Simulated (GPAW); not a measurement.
# A 8-layer slab of Na(100): simulated STM images

Aim: Tersoff-Hamann images of a 8-layer slab of Na(100) at several biases.

Program: GPAW 26.7.0. Level of theory: GPAW, PAW setups; slab in vacuum, relaxation, in the first sound run; inputs show where later runs differ. Results are calculated unless marked as measured.

This is a report of a sequence of runs, with most program output left out.

## 1. The structure

The cell holds 8 atoms: 8 Na. Cell: a = 4.230 Å, b = 4.230 Å, c = 30.805 Å, α = 90.0°, β = 90.0°, γ = 90.0°. Vacuum lies along c.

Structure file:

```
Na
1.0
     4.23000    0.00000    0.00000
     0.00000    4.23000    0.00000
     0.00000    0.00000   30.80500
Na
8
Direct
  0.50000 0.50000 0.25970
  0.00000 0.00000 0.32836
  0.50000 0.50000 0.39701
  0.00000 0.00000 0.46567
  0.50000 0.50000 0.53433
  0.00000 0.00000 0.60299
  0.50000 0.50000 0.67164
  0.00000 0.00000 0.74030
```

## 2. Relaxing the atoms

The atoms are relaxed first, since the surface dipole, and with it the work function, follows the positions of the outer layers. The lowest 4 atoms are held at bulk positions and keep their forces.

run.py reads:

```python
import json
import numpy as np
from ase import Atoms
from ase.constraints import FixAtoms
from ase.optimize import BFGS
from gpaw import GPAW, PW

slab = Atoms(
    ['Na', 'Na', 'Na', 'Na', 'Na', 'Na', 'Na', 'Na'],
    positions=[
        [2.11500, 2.11500, 8.00000],
        [0.00000, 0.00000, 10.11500],
        [2.11500, 2.11500, 12.23000],
        [0.00000, 0.00000, 14.34500],
        [2.11500, 2.11500, 16.46000],
        [0.00000, 0.00000, 18.57500],
        [2.11500, 2.11500, 20.69000],
        [0.00000, 0.00000, 22.80500]],
    cell=[[4.23, 0.0, 0.0], [0.0, 4.23, 0.0], [0.0, 0.0, 30.805]],
    pbc=[True, True, False])

slab.calc = GPAW(mode=PW(400), xc='PBE', kpts={'size': (8, 8, 1), 'gamma': True},
                 occupations={'name': 'fermi-dirac', 'width': 0.1}, nbands='160%',
                 convergence={'density': 1e-05}, maxiter=200,
                 poissonsolver={'dipolelayer': 'xy'},
                 symmetry={'tolerance': 1e-3, 'extra_ids': [1, 1, 1, 1, 0, 0, 0, 0]}, txt='slab.txt')
result = {}
slab.set_constraint(FixAtoms([0, 1, 2, 3]))
path = []
opt = BFGS(slab, maxstep=0.2)
opt.attach(lambda: path.append((slab.get_potential_energy(), slab.positions.tolist(), slab.get_forces().tolist())))
result['relaxed'] = bool(opt.run(fmax=0.03, steps=40))
result['path'] = path
energy = slab.get_potential_energy()
fermi = slab.calc.get_fermi_level()
v = slab.calc.get_electrostatic_potential().mean((0, 1)) - fermi
n = slab.calc.get_pseudo_density().mean((0, 1))
L = slab.cell[2, 2]
z = np.arange(len(v)) * L / len(v)
low, high = slab.positions[:, 2].min(), slab.positions[:, 2].max()
below, above = np.interp([low - 5.8, high + 5.8], z, v)
slopes = [np.interp(x, z, np.gradient(v, z)) for x in (low - 5.8, high + 5.8)]
eps = np.array([[slab.calc.get_eigenvalues(k, s) for k in range(len(slab.calc.get_ibz_k_points()))]
                for s in range(slab.calc.get_number_of_spins())]) - fermi
top, bottom = eps[eps < 0].max(), eps[eps > 0].min()
dipole = slab.get_dipole_moment()[2]
print(f'energy {energy:.4f} eV, Fermi level {fermi:.4f} eV, dipole {dipole:.5f} e A')
print(f'potential 5.8 A off the faces, from the Fermi level: lower {below:.4f} eV, upper {above:.4f} eV')
print(f'slope of the potential there: lower {slopes[0]:.5f}, upper {slopes[1]:.5f} eV/A')
print(f'nearest levels on the mesh: {top:.4f} and {bottom:.4f} eV')
print('magnetic moment', round(slab.get_magnetic_moment(), 3))
result.update(energy=energy, fermi=fermi, dipole=dipole, below=below, above=above, slopes=slopes, edges=[top, bottom],
              z=z.tolist(), v=v.tolist(), n=n.tolist(), positions=slab.positions.tolist(),
              forces=slab.get_forces(apply_constraint=False).tolist(), moments=slab.get_magnetic_moments().tolist())
json.dump(result, open('result.json', 'w'))
```

Started as:

```bash
$ OMP_NUM_THREADS=1 OPENBLAS_NUM_THREADS=1 python run.py
```

It took 3.5 min on 1 thread of Intel Xeon at 2.50GHz (Skylake/Cascade Lake), shared host; peak memory 0.38 GiB.

Numbers from this step:

| Property | Result |
| --- | --- |
| dipole along the normal | -2.55e-4 e·Å |
| levels nearest the Fermi level on the mesh | -0.08631, 0.04049 eV from the Fermi level |
| upper work function | 2.650 eV |
| lower work function | 2.650 eV |

The electrostatic potential energy of an electron (without an applied field's), less the Fermi level, planar mean oscillates, so the rows of the table below give means over windows of 2.14 Å about each position, cut where the curve ends. Its maxima inside the range that stand out by 2 % of the span (Å: eV): 9.1: 0.856, 11.1: 0.817, 13.3: 0.810, 15.4: 0.827, 17.5: 0.810, 19.7: 0.817, 21.7: 0.856. Its minima: 8.0: -1.75, 10.2: -1.60, 12.2: -1.61, 14.3: -1.65, 16.5: -1.65, 18.6: -1.61, 20.6: -1.60, 22.8: -1.75.

The electrostatic potential energy of an electron (without an applied field's), less the Fermi level, planar mean by z; means over each step:

| z (Å) | electrostatic potential energy of an electron (without an applied field's), less the Fermi level, planar mean (eV) |
| --- | --- |
| 1.07 | 2.65 |
| 3.21 | 2.65 |
| 5.35 | 2.50 |
| 7.49 | 0.0922 |
| 9.63 | -0.219 |
| 11.77 | -0.233 |
| 13.91 | -0.254 |
| 16.05 | -0.248 |
| 18.19 | -0.236 |
| 20.33 | -0.221 |
| 22.47 | -0.264 |
| 24.61 | 2.07 |
| 26.75 | 2.63 |
| 28.89 | 2.65 |

The pseudo valence density, planar mean oscillates, so the rows of the table below give means over windows of 2.14 Å about each position, cut where the curve ends. Its maxima inside the range that stand out by 2 % of the span (Å: e/Å³): 7.9: 0.467, 10.1: 0.482, 12.2: 0.490, 14.3: 0.493, 16.5: 0.493, 18.6: 0.490, 20.8: 0.482, 22.9: 0.467. Its minima: 9.0: 0.0362, 11.1: 0.0342, 13.3: 0.0341, 15.4: 0.0345, 17.5: 0.0341, 19.7: 0.0342, 21.8: 0.0362.

Table of pseudo valence density, planar mean by z; means over each step:

```csv
z (Å),"pseudo valence density, planar mean (e/Å³)"
1.07,1.3e-6
3.21,6.2e-5
5.35,0.00219
7.49,0.168
9.63,0.184
11.77,0.184
13.91,0.184
16.05,0.184
18.19,0.184
20.33,0.184
22.47,0.181
24.61,0.00843
26.75,2.7e-4
28.89,5.9e-6
```

The starting forces already met the threshold, so no step was taken. The largest force left on a free atom is 0.011 eV/Å.

## 3. Plane waves, PBE

The work function is the vacuum plateau of the electrostatic potential less the Fermi level; a dipole layer lets the two faces have plateaus of their own.

This step: GPAW, PAW setups; slab in vacuum (GPAW 26.7.0).

run.py: that of step 2 with these lines changed.

```diff
@@ -3,4 +3,3 @@
 from ase import Atoms
-from ase.constraints import FixAtoms
-from ase.optimize import BFGS
+from ase.dft.stm import STM
 from gpaw import GPAW, PW
@@ -25,10 +24,4 @@
                  poissonsolver={'dipolelayer': 'xy'},
-                 symmetry={'tolerance': 1e-3, 'extra_ids': [1, 1, 1, 1, 0, 0, 0, 0]}, txt='slab.txt')
+                 symmetry={'tolerance': 1e-3}, txt='slab.txt')
 result = {}
-slab.set_constraint(FixAtoms([0, 1, 2, 3]))
-path = []
-opt = BFGS(slab, maxstep=0.2)
-opt.attach(lambda: path.append((slab.get_potential_energy(), slab.positions.tolist(), slab.get_forces().tolist())))
-result['relaxed'] = bool(opt.run(fmax=0.03, steps=40))
-result['path'] = path
 energy = slab.get_potential_energy()
@@ -54,2 +47,16 @@
               forces=slab.get_forces(apply_constraint=False).tolist(), moments=slab.get_magnetic_moments().tolist())
+
+# Images need the states of the whole zone, up to time reversal
+slab.calc = slab.calc.fixed_density(symmetry={'point_group': False}, txt='states.txt',
+                                    convergence={'bands': 'CBM+2.3'})
+stm = STM(slab)
+result['stm'] = []
+for bias in [-1.5, 2.0]:
+    height = high + 3.0
+    current = stm.get_averaged_current(bias, height)
+    x, y, h = stm.scan(bias, current)
+    i, f = divmod(height / L * stm.ldos.shape[2], 1)
+    I = abs((1 - f) * stm.ldos[:, :, int(i)] + f * stm.ldos[:, :, int(i) + 1])
+    print(f'bias {bias} V: mean current at 3.0 A {current:.4e}, corrugation {np.ptp(h):.4f} A')
+    result['stm'].append(dict(bias=bias, current=current, h=(h - high).tolist(), I=I.tolist()))
 json.dump(result, open('result.json', 'w'))
```

It took 6.7 min on 1 thread; peak memory 0.78 GiB.

Numbers from this step:

```yaml
dipole_along_the_normal: -2.84e-4 e·Å
levels_nearest_the_fermi_level_on_the_mesh: -0.08630, 0.04050 eV from the Fermi level
corrugation_minus_1p5: 0.1890 Å
corrugation_2: 0.4626 Å
```

The electrostatic potential energy of an electron (without an applied field's), less the Fermi level, planar mean oscillates, so the rows of the table below give means over windows of 2.14 Å about each position, cut where the curve ends. Its maxima inside the range that stand out by 2 % of the span (Å: eV): 9.1: 0.856, 11.1: 0.817, 13.3: 0.810, 15.4: 0.827, 17.5: 0.810, 19.7: 0.817, 21.7: 0.856. Its minima: 8.0: -1.75, 10.2: -1.60, 12.2: -1.61, 14.3: -1.65, 16.5: -1.65, 18.6: -1.61, 20.6: -1.60, 22.8: -1.75.

The electrostatic potential energy of an electron (without an applied field's), less the Fermi level, planar mean by z; means over each step:

```
z (Å)  electrostatic potential energy of an electron (without an applied field's), less the Fermi level, planar mean (eV)
 1.07                                                                                                                2.65
 3.21                                                                                                                2.65
 5.35                                                                                                                2.50
 7.49                                                                                                              0.0921
 9.63                                                                                                              -0.219
11.77                                                                                                              -0.233
13.91                                                                                                              -0.254
16.05                                                                                                              -0.248
18.19                                                                                                              -0.236
20.33                                                                                                              -0.221
22.47                                                                                                              -0.264
24.61                                                                                                                2.07
26.75                                                                                                                2.63
28.89                                                                                                                2.65
```

The pseudo valence density, planar mean oscillates, so the rows of the table below give means over windows of 2.14 Å about each position, cut where the curve ends. Its maxima inside the range that stand out by 2 % of the span (Å: e/Å³): 7.9: 0.467, 10.1: 0.482, 12.2: 0.490, 14.3: 0.493, 16.5: 0.493, 18.6: 0.490, 20.8: 0.482, 22.9: 0.467. Its minima: 9.0: 0.0362, 11.1: 0.0342, 13.3: 0.0341, 15.4: 0.0345, 17.5: 0.0341, 19.7: 0.0342, 21.8: 0.0362.

The pseudo valence density, planar mean by z; means over each step:

| z (Å) | pseudo valence density, planar mean (e/Å³) |
| --- | --- |
| 1.07 | 1.3e-6 |
| 3.21 | 6.2e-5 |
| 5.35 | 0.00219 |
| 7.49 | 0.168 |
| 9.63 | 0.184 |
| 11.77 | 0.184 |
| 13.91 | 0.184 |
| 16.05 | 0.184 |
| 18.19 | 0.184 |
| 20.33 | 0.184 |
| 22.47 | 0.181 |
| 24.61 | 0.00843 |
| 26.75 | 2.7e-4 |
| 28.89 | 5.9e-6 |

Tip height over the top atom over a1 and a2. Sample bias -1.5 V, constant current at the mean current 3.0 Å over the top atom.

Values in Å, 12 rows by 16 columns, each cell a mean:
```
3.08 3.07 3.06 3.05 3.03 3.02 3.00 2.99 2.99 3.00 3.01 3.02 3.04 3.05 3.07 3.07
3.06 3.06 3.05 3.04 3.02 3.01 2.99 2.98 2.98 2.98 2.99 3.01 3.03 3.04 3.05 3.06
3.05 3.04 3.03 3.02 3.00 2.98 2.97 2.96 2.96 2.96 2.97 2.99 3.01 3.02 3.04 3.04
3.02 3.02 3.01 3.00 2.98 2.96 2.94 2.93 2.93 2.93 2.94 2.96 2.98 3.00 3.01 3.02
3.01 3.00 2.99 2.98 2.96 2.94 2.92 2.91 2.90 2.91 2.92 2.94 2.96 2.98 2.99 3.00
3.00 2.99 2.98 2.97 2.95 2.93 2.91 2.90 2.89 2.90 2.91 2.93 2.95 2.97 2.98 2.99
3.00 3.00 2.99 2.97 2.95 2.93 2.91 2.90 2.90 2.90 2.92 2.94 2.96 2.98 2.99 3.00
3.02 3.01 3.00 2.99 2.97 2.95 2.93 2.92 2.92 2.92 2.94 2.95 2.97 2.99 3.00 3.01
3.04 3.03 3.02 3.01 2.99 2.97 2.96 2.95 2.94 2.95 2.96 2.98 3.00 3.01 3.03 3.03
3.06 3.05 3.05 3.03 3.01 3.00 2.98 2.97 2.97 2.98 2.99 3.00 3.02 3.04 3.05 3.06
3.07 3.07 3.06 3.05 3.03 3.02 3.00 2.99 2.99 2.99 3.00 3.02 3.04 3.05 3.06 3.07
3.08 3.08 3.07 3.06 3.04 3.02 3.01 3.00 3.00 3.00 3.01 3.03 3.04 3.06 3.07 3.08
```
Columns: a1 from 0 to 0.95; rows upwards: a2 from 0 to 0.95.

Local density of states summed over the bias window over a1 and a2. Sample bias -1.5 V, constant height 3.0 Å over the top atom.

Ten even steps from '0' (3.08 × 1e-4 arbitrary) to '9' (4.23 × 1e-4 arbitrary):
```
99987765444445677899
99887655444445567889
88876654433344566788
87766543332333456677
77665433222223345667
66554332111112334556
55543321100011233455
44443211000001123444
44433210000000123344
44432210000000122344
44433210000000123344
44443211000001123444
55543321100011233455
66554332111112334556
77665433222223345667
87766543332333456677
88876654433344566788
99887655444445567889
99987765444445677899
99988765444445678899
```
Columns: a1 from 0 to 0.95; rows upwards: a2 from 0 to 0.95.

Tip height over the top atom over a1 and a2. Sample bias 2 V, constant current at the mean current 3.0 Å over the top atom.

Ten even steps from '0' (2.73 Å) to '9' (3.19 Å):
```
99998776655566778999
99988766555556678899
99887765544455677889
88877655443445567788
77776554333334556777
77665543222223455667
66655432211122345566
66554322100012234556
55544321000001234455
55543321000001233455
55544321000001234455
66554322100012234556
66655432211122345566
77665543222223455667
77776554333334556777
88877655443445567788
99887765544455677889
99988766555556678899
99998776655566778999
99998776655566778999
```
Columns: a1 from 0 to 0.95; rows upwards: a2 from 0 to 0.95.

Local density of states summed over the bias window over a1 and a2. Sample bias 2 V, constant height 3.0 Å over the top atom.

Values in units of 1e-3 arbitrary, 12 rows by 16 columns, each cell a mean:
```
3.8 3.8 3.7 3.6 3.4 3.3 3.2 3.1 3.1 3.1 3.2 3.3 3.5 3.6 3.7 3.8
3.7 3.7 3.6 3.5 3.3 3.2 3.1 3.0 3.0 3.0 3.1 3.2 3.3 3.5 3.6 3.7
3.5 3.5 3.4 3.3 3.1 3.0 2.9 2.8 2.8 2.9 2.9 3.0 3.2 3.3 3.4 3.5
3.3 3.3 3.2 3.1 3.0 2.8 2.7 2.7 2.7 2.7 2.8 2.9 3.0 3.1 3.2 3.3
3.2 3.1 3.1 3.0 2.8 2.7 2.6 2.6 2.5 2.6 2.6 2.7 2.9 3.0 3.1 3.2
3.1 3.1 3.0 2.9 2.8 2.7 2.6 2.5 2.5 2.5 2.6 2.7 2.8 2.9 3.0 3.1
3.1 3.1 3.0 2.9 2.8 2.7 2.6 2.5 2.5 2.5 2.6 2.7 2.8 3.0 3.0 3.1
3.3 3.2 3.1 3.0 2.9 2.8 2.7 2.6 2.6 2.6 2.7 2.8 2.9 3.1 3.2 3.2
3.4 3.4 3.3 3.2 3.1 2.9 2.8 2.8 2.7 2.8 2.8 3.0 3.1 3.2 3.3 3.4
3.6 3.6 3.5 3.4 3.2 3.1 3.0 2.9 2.9 3.0 3.0 3.1 3.3 3.4 3.5 3.6
3.8 3.7 3.7 3.5 3.4 3.2 3.1 3.1 3.0 3.1 3.2 3.3 3.4 3.6 3.7 3.7
3.8 3.8 3.7 3.6 3.4 3.3 3.2 3.1 3.1 3.1 3.2 3.3 3.5 3.6 3.7 3.8
```
Columns: a1 from 0 to 0.95; rows upwards: a2 from 0 to 0.95.

The potential is flat to 5.5e-4 eV/Å where it is read, so the vacuum is wide enough.

## 4. A changed run

One more run, with changed settings.

run.py: that of step 3 with these lines changed.

```diff
@@ -3,4 +3,3 @@
 from ase import Atoms
-from ase.dft.stm import STM
-from gpaw import GPAW, PW
+from gpaw import GPAW
 
@@ -20,5 +19,5 @@
 
-slab.calc = GPAW(mode=PW(400), xc='PBE', kpts={'size': (8, 8, 1), 'gamma': True},
+slab.calc = GPAW(mode='fd', h=0.4, xc='PBE', kpts={'size': (8, 8, 1), 'gamma': True},
                  occupations={'name': 'fermi-dirac', 'width': 0.1}, nbands='160%',
-                 convergence={'density': 1e-05}, maxiter=200,
+                 convergence={'density': 1e-05}, maxiter=100,
                  poissonsolver={'dipolelayer': 'xy'},
@@ -47,16 +46,2 @@
               forces=slab.get_forces(apply_constraint=False).tolist(), moments=slab.get_magnetic_moments().tolist())
-
-# Images need the states of the whole zone, up to time reversal
-slab.calc = slab.calc.fixed_density(symmetry={'point_group': False}, txt='states.txt',
-                                    convergence={'bands': 'CBM+2.3'})
-stm = STM(slab)
-result['stm'] = []
-for bias in [-1.5, 2.0]:
-    height = high + 3.0
-    current = stm.get_averaged_current(bias, height)
-    x, y, h = stm.scan(bias, current)
-    i, f = divmod(height / L * stm.ldos.shape[2], 1)
-    I = abs((1 - f) * stm.ldos[:, :, int(i)] + f * stm.ldos[:, :, int(i) + 1])
-    print(f'bias {bias} V: mean current at 3.0 A {current:.4e}, corrugation {np.ptp(h):.4f} A')
-    result['stm'].append(dict(bias=bias, current=current, h=(h - high).tolist(), I=I.tolist()))
 json.dump(result, open('result.json', 'w'))
```

Run time: 3 min. Hardware: 1 thread; peak memory 0.31 GiB.

The run finished. A setting was moved off its sound value on purpose, so it serves as a test and not as the result.

The fault put into the input: a grid far too coarse (mode = "fd" and h = 0.4).

Side by side:

```csv
quantity,this run,sound run,difference
upper work function (eV),2.6606,2.6499,0.0107
lower work function (eV),2.6607,2.6496,0.0111
```

## 5. Summary of results

* work function, both faces: 2.65 eV
* dipole along the normal: -2.8e-4 e Å, near the numerical noise
* corrugation at -1.5 V: 0.189 Å
* corrugation at 2 V: 0.463 Å

In words: The corrugation at constant current is largest at 2 V, where the tip height varies by 0.46 Å over the cell. Negative sample bias images filled states, positive bias empty ones. The measured value for polycrystalline Na, which weights the faces of low work function, is 2.75 eV (as compiled in "Anisotropic work function of elemental crystals", 2019, arxiv:1902.07811); the relaxed upper face lies 0.10 eV under it with PBE. Measured work functions scatter by a tenth of an eV or more between methods. The images are of Tersoff-Hamann type: an s-wave tip, no tip-sample forces, heights closer than in a microscope. The small printed dipole stands for a step of 2.9 meV from the lower to the upper face, and the probes find 0.38 meV; values this small are near the numerical noise of both. The in-plane lattice was kept as typed, which isn't the functional's own and leaves some strain; spin-orbit coupling and temperature are left out.

[Logs are printed without paths, hosts, clocks, repeated set-up lines and the standing remarks that a program may print on its own settings, such as how far it seeks lower states.]

[Hosts, paths, dates, database ids (printed as entryN), source tags and the programs' standing remarks are cut or masked in the printed files.]
